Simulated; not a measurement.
**Kohn anomalies in TiRu (Pm-3m)**

Does TiRu (Pm-3m) have a Kohn anomaly or a soft branch that a wide smearing hides?

Method: DFT PBEsol, scalar-relativistic, plane waves, PAW; PAW set soft_1.

Most raw output is cut from this account.

## (1) Starting point

Symmetry: Pm-3m, No. 221, cubic system. Conventional cell: a = 3.067 Å, b = 3.067 Å, c = 3.067 Å, α = 90.00°, β = 90.00°, γ = 90.00°. Nearest to Ti lie 8 Ru at 2.66 Å. Nearest to Ru lie 8 Ti at 2.66 Å. Farther neighbours are not listed.

## (2) Relaxing cell and atoms

The structure is brought to rest under this functional.

Contents of input.yaml:

```yaml
crystal:
  lattice:
    - [3.067, 0.0, 0.0]
    - [0.0, 3.067, 0.0]
    - [0.0, 0.0, 3.067]
  atoms:
    - { symbol: Ti, position: [0.5, 0.5, 0.5] }
    - { symbol: Ru, position: [0.0, 0.0, 0.0] }
kpoints:
  mp_grid: { grid: [10, 10, 10] }
hamiltonian:
  xc: pbesol
  pseudopotentials: { kind: paw, paw: { folder: soft_1 }, xc_functional: pbe }
scf:
  occupations: { method: gaussian, width: 0.1 }
output:
  forces: true
  stress: true
  eigenvalues: true
relax:
  adjacent_minimum: "off"
  f_tol: 0.005
  max_steps: 80
  cell: { stress_tol: 0.05 }
```

Started as:

```
dft run input.yaml --threads 4 --pin off --max-ram 12288MiB --backend cpu --events-out ev --progress --plain --runs-dir out
```

Run time: 3.3 s. Hardware: 4 threads of Arm Neoverse V1, shared host; peak memory 0.34 GiB; 11 s of CPU time.

Step by step:

```
step  energy less that of the first step (eV)  largest force component (eV/Å)  pressure (GPa)  volume (Å³)
   1                                   0.0000                          0.0000           -4.66        28.85
   2                                  -0.0030                          0.0000            4.33        27.76
   3                                  -0.0092                          0.0000           -0.14        28.28
   4                                  -0.0092                          0.0000            0.00        28.26
   5                                  -0.0087                          0.0000            0.00        28.26
```

The log counts 1 steps on a newly chosen plane-wave basis, not all of them marked here; energy and pressure can jump at such steps.

```
conventional cell, symmetrised  before  after  change
                         a (Å)   3.067  3.046  -0.7 %
                         b (Å)   3.067  3.046  -0.7 %
                         c (Å)   3.067  3.046  -0.7 %
              volume (Å³/atom)   14.42  14.13  -2.0 %
```

Final coordinates:

```cif
data_structure
_symmetry_space_group_name_H-M 'P 1'
_symmetry_Int_Tables_number 1
_cell_length_a 3.0459
_cell_length_b 3.0459
_cell_length_c 3.0459
_cell_angle_alpha 90.000
_cell_angle_beta 90.000
_cell_angle_gamma 90.000
_cell_volume 28.26
loop_
_atom_site_label
_atom_site_type_symbol
_atom_site_fract_x
_atom_site_fract_y
_atom_site_fract_z
_atom_site_occupancy
Ti1 Ti 0.50000 0.50000 0.50000 1
Ru2 Ru 0.00000 0.00000 0.00000 1
```

Numbers from this step:

| Property | Result |
| --- | --- |
| pressure | 0.004167 GPa |
| volume per atom | 14.13 Å³/atom |
| metallic on mesh | yes |
| gap on the k-mesh | 0 eV |

The largest force is now zero by symmetry and the largest stress component 0.0042 GPa, small enough for phonons.

## (3) Phonons along a line: Fermi–Dirac smearing of 0.1 eV

The smearing blurs the Fermi surface that screens the phonons; a Fermi–Dirac width is an electronic temperature.

Contents of input.yaml:

```yaml
crystal:
  lattice:
    - [3.0459179367, 0.0, 0.0]
    - [0.0, 3.0459179367, 0.0]
    - [0.0, 0.0, 3.0459179367]
  atoms:
    - { symbol: Ti, position: [0.5, 0.5, 0.5] }
    - { symbol: Ru, position: [0.0, 0.0, 0.0] }
kpoints:
  mp_grid: { grid: [16, 16, 16] }
hamiltonian:
  xc: pbesol
  pseudopotentials: { kind: paw, paw: { folder: soft_1 }, xc_functional: pbe }
scf:
  occupations: { method: fermi_dirac, width: 0.1 }
output:
  eigenvalues: true
phonons:
  method: dfpt
  qpoints:
    - [0, 0, 0]
    - [0.0, 0.0625, 0.0]
    - [0.0, 0.1875, 0.0]
    - [0.0, 0.3125, 0.0]
    - [0.0, 0.4375, 0.0]
```

Wall time 3.9 min (4 threads); peak memory 2.1 GiB.

Each wavevector solved by linear response. Table of frequency by |q| along the line:

```
|q| along the line (Å⁻¹)  mode 1 = mode 2 (cm⁻¹)  mode 3 (cm⁻¹)  mode 4 (cm⁻¹)  mode 5 (cm⁻¹)  mode 6 (cm⁻¹)
                   0.000                       0              0            229            229            229
                   0.129                    22.2           48.3            229            229            241
                   0.387                    66.3            133            225            225            288
                   0.645                     111            191            211            211            338
                   0.902                     151            186            186            219            374
```

## (4) Phonons along a line: Fermi–Dirac smearing of 0.25 eV

Each wavevector is solved by itself, so no interpolation smooths a dip of the branch.

Changes to input.yaml since step 3:

```diff
@@ -14,3 +14,3 @@
 scf:
-  occupations: { method: fermi_dirac, width: 0.1 }
+  occupations: { method: fermi_dirac, width: 0.25 }
 output:
```

Wider smearing eases the sum over k-points of a metal but moves the result away from its zero-temperature value.

Wall time 4.4 min (4 threads); peak memory 2.2 GiB.

Each wavevector solved by linear response. The frequency by |q| along the line:

```
|q| along the line (Å⁻¹)  mode 1 = mode 2 (cm⁻¹)  mode 3 (cm⁻¹)  mode 4 (cm⁻¹)  mode 5 (cm⁻¹)  mode 6 (cm⁻¹)
                   0.000                       0              0            224            224            224
                   0.129                    21.9           46.9            224            224            234
                   0.387                    65.3            129            220            220            279
                   0.645                     108            185            208            208            326
                   0.902                     148            184            184            211            360
```

Against step 3 (now smearing width 0.25 eV), the free energy moves by -32.1 meV an atom.

## (5) Wavevectors along a line: Fermi–Dirac smearing of 0.04 eV

Changes to input.yaml since step 4:

```diff
@@ -14,3 +14,3 @@
 scf:
-  occupations: { method: fermi_dirac, width: 0.25 }
+  occupations: { method: fermi_dirac, width: 0.04 }
 output:
```

Narrower smearing comes nearer the zero-temperature value but asks more of the mesh.

Run time: 3.5 min. Hardware: 4 threads; peak memory 1.9 GiB.

Each wavevector solved by linear response. Frequency against |q| along the line:

```
|q| along the line (Å⁻¹)  mode 1 = mode 2 (cm⁻¹)  mode 3 (cm⁻¹)  mode 4 (cm⁻¹)  mode 5 (cm⁻¹)  mode 6 (cm⁻¹)
                   0.000                       0              0            230            230            230
                   0.129                    22.0           48.3            230            230            242
                   0.387                    66.2            133            225            225            289
                   0.645                     111            191            210            210            339
                   0.902                     151            186            186            220            376
```

Against step 3 (now smearing width 0.04 eV), the free energy moves by +3.9 meV an atom.

## (6) Phonons along a line: Methfessel–Paxton smearing of 0.2 eV

Changes to input.yaml since step 5:

```diff
@@ -14,3 +14,3 @@
 scf:
-  occupations: { method: fermi_dirac, width: 0.04 }
+  occupations: { method: methfessel_paxton, width: 0.2 }
 output:
```

Run time: 3.9 min. Hardware: 4 threads; peak memory 2.1 GiB; 15 min of CPU time.

Each wavevector solved by linear response. The frequency by |q| along the line:

```
|q| along the line (Å⁻¹)  mode 1 = mode 2 (cm⁻¹)  mode 3 (cm⁻¹)  mode 4 (cm⁻¹)  mode 5 (cm⁻¹)  mode 6 (cm⁻¹)
                   0.000                       0              0            230            230            230
                   0.129                    22.1           48.3            230            230            242
                   0.387                    66.3            133            225            225            289
                   0.645                     111            191            210            210            340
                   0.902                     151            186            186            220            376
```

Against step 3 (now occupations Methfessel-Paxton and smearing width 0.2 eV), the free energy moves by +4.5 meV an atom.

## (7) The lowest branch at each setting

Table of lowest frequency by |q| along the line:

```
|q| along the line (Å⁻¹)  fermi dirac 0.1 eV, k 16x16x16 (cm⁻¹)  fermi dirac 0.25 eV, k 16x16x16 (cm⁻¹)  fermi dirac 0.04 eV, k 16x16x16 (cm⁻¹)  methfessel paxton 0.2 eV, k 16x16x16 (cm⁻¹)
                   0.000                                      0                                       0                                       0                                            0
                   0.129                                   22.2                                    21.9                                    22.0                                         22.1
                   0.387                                   66.3                                    65.3                                    66.2                                         66.3
                   0.645                                    111                                     108                                     111                                          111
                   0.902                                    151                                     148                                     151                                          151
```

## (8) Results

* phonon run of the rows without a label of their own: PBEsol, k 16×16×16
* lowest branch at the last solved point, Fermi–Dirac 0.1 eV: 151 cm⁻¹ at |q| = 0.902 Å⁻¹
* lowest branch at the last solved point, Fermi–Dirac 0.25 eV: 148 cm⁻¹ at |q| = 0.902 Å⁻¹
* lowest branch at the last solved point, Fermi–Dirac 0.04 eV: 151 cm⁻¹ at |q| = 0.902 Å⁻¹
* lowest branch at the last solved point, Methfessel–Paxton 0.2 eV: 151 cm⁻¹ at |q| = 0.902 Å⁻¹

No branch softens by more than 4 % of the top frequency as the smearing narrows, so no anomaly that hangs on the smearing shows at these points. The line holds 5 wavevectors, so a narrow dip between them would be missed. Between Fermi–Dirac 0.25 eV and Fermi–Dirac 0.04 eV the largest change, with modes counted by rank of frequency, is in mode 6 at |q| = 0.902 Å⁻¹, from 360 to 376 cm⁻¹. Where branches cross, a count by rank can hide a softening. At the narrowest width the k mesh may not resolve the Fermi surface, so part of the change can be mesh noise. The PAW files were made for PBE; under other functionals the run regenerates their frozen core.

[Logs are printed without paths, hosts, clocks, repeated set-up lines and the standing remarks that a program may print on its own settings, such as how far it seeks lower states.]

[Hosts, paths, dates, database ids (printed as entryN), source tags and the programs' standing remarks are cut or masked in the printed files.]
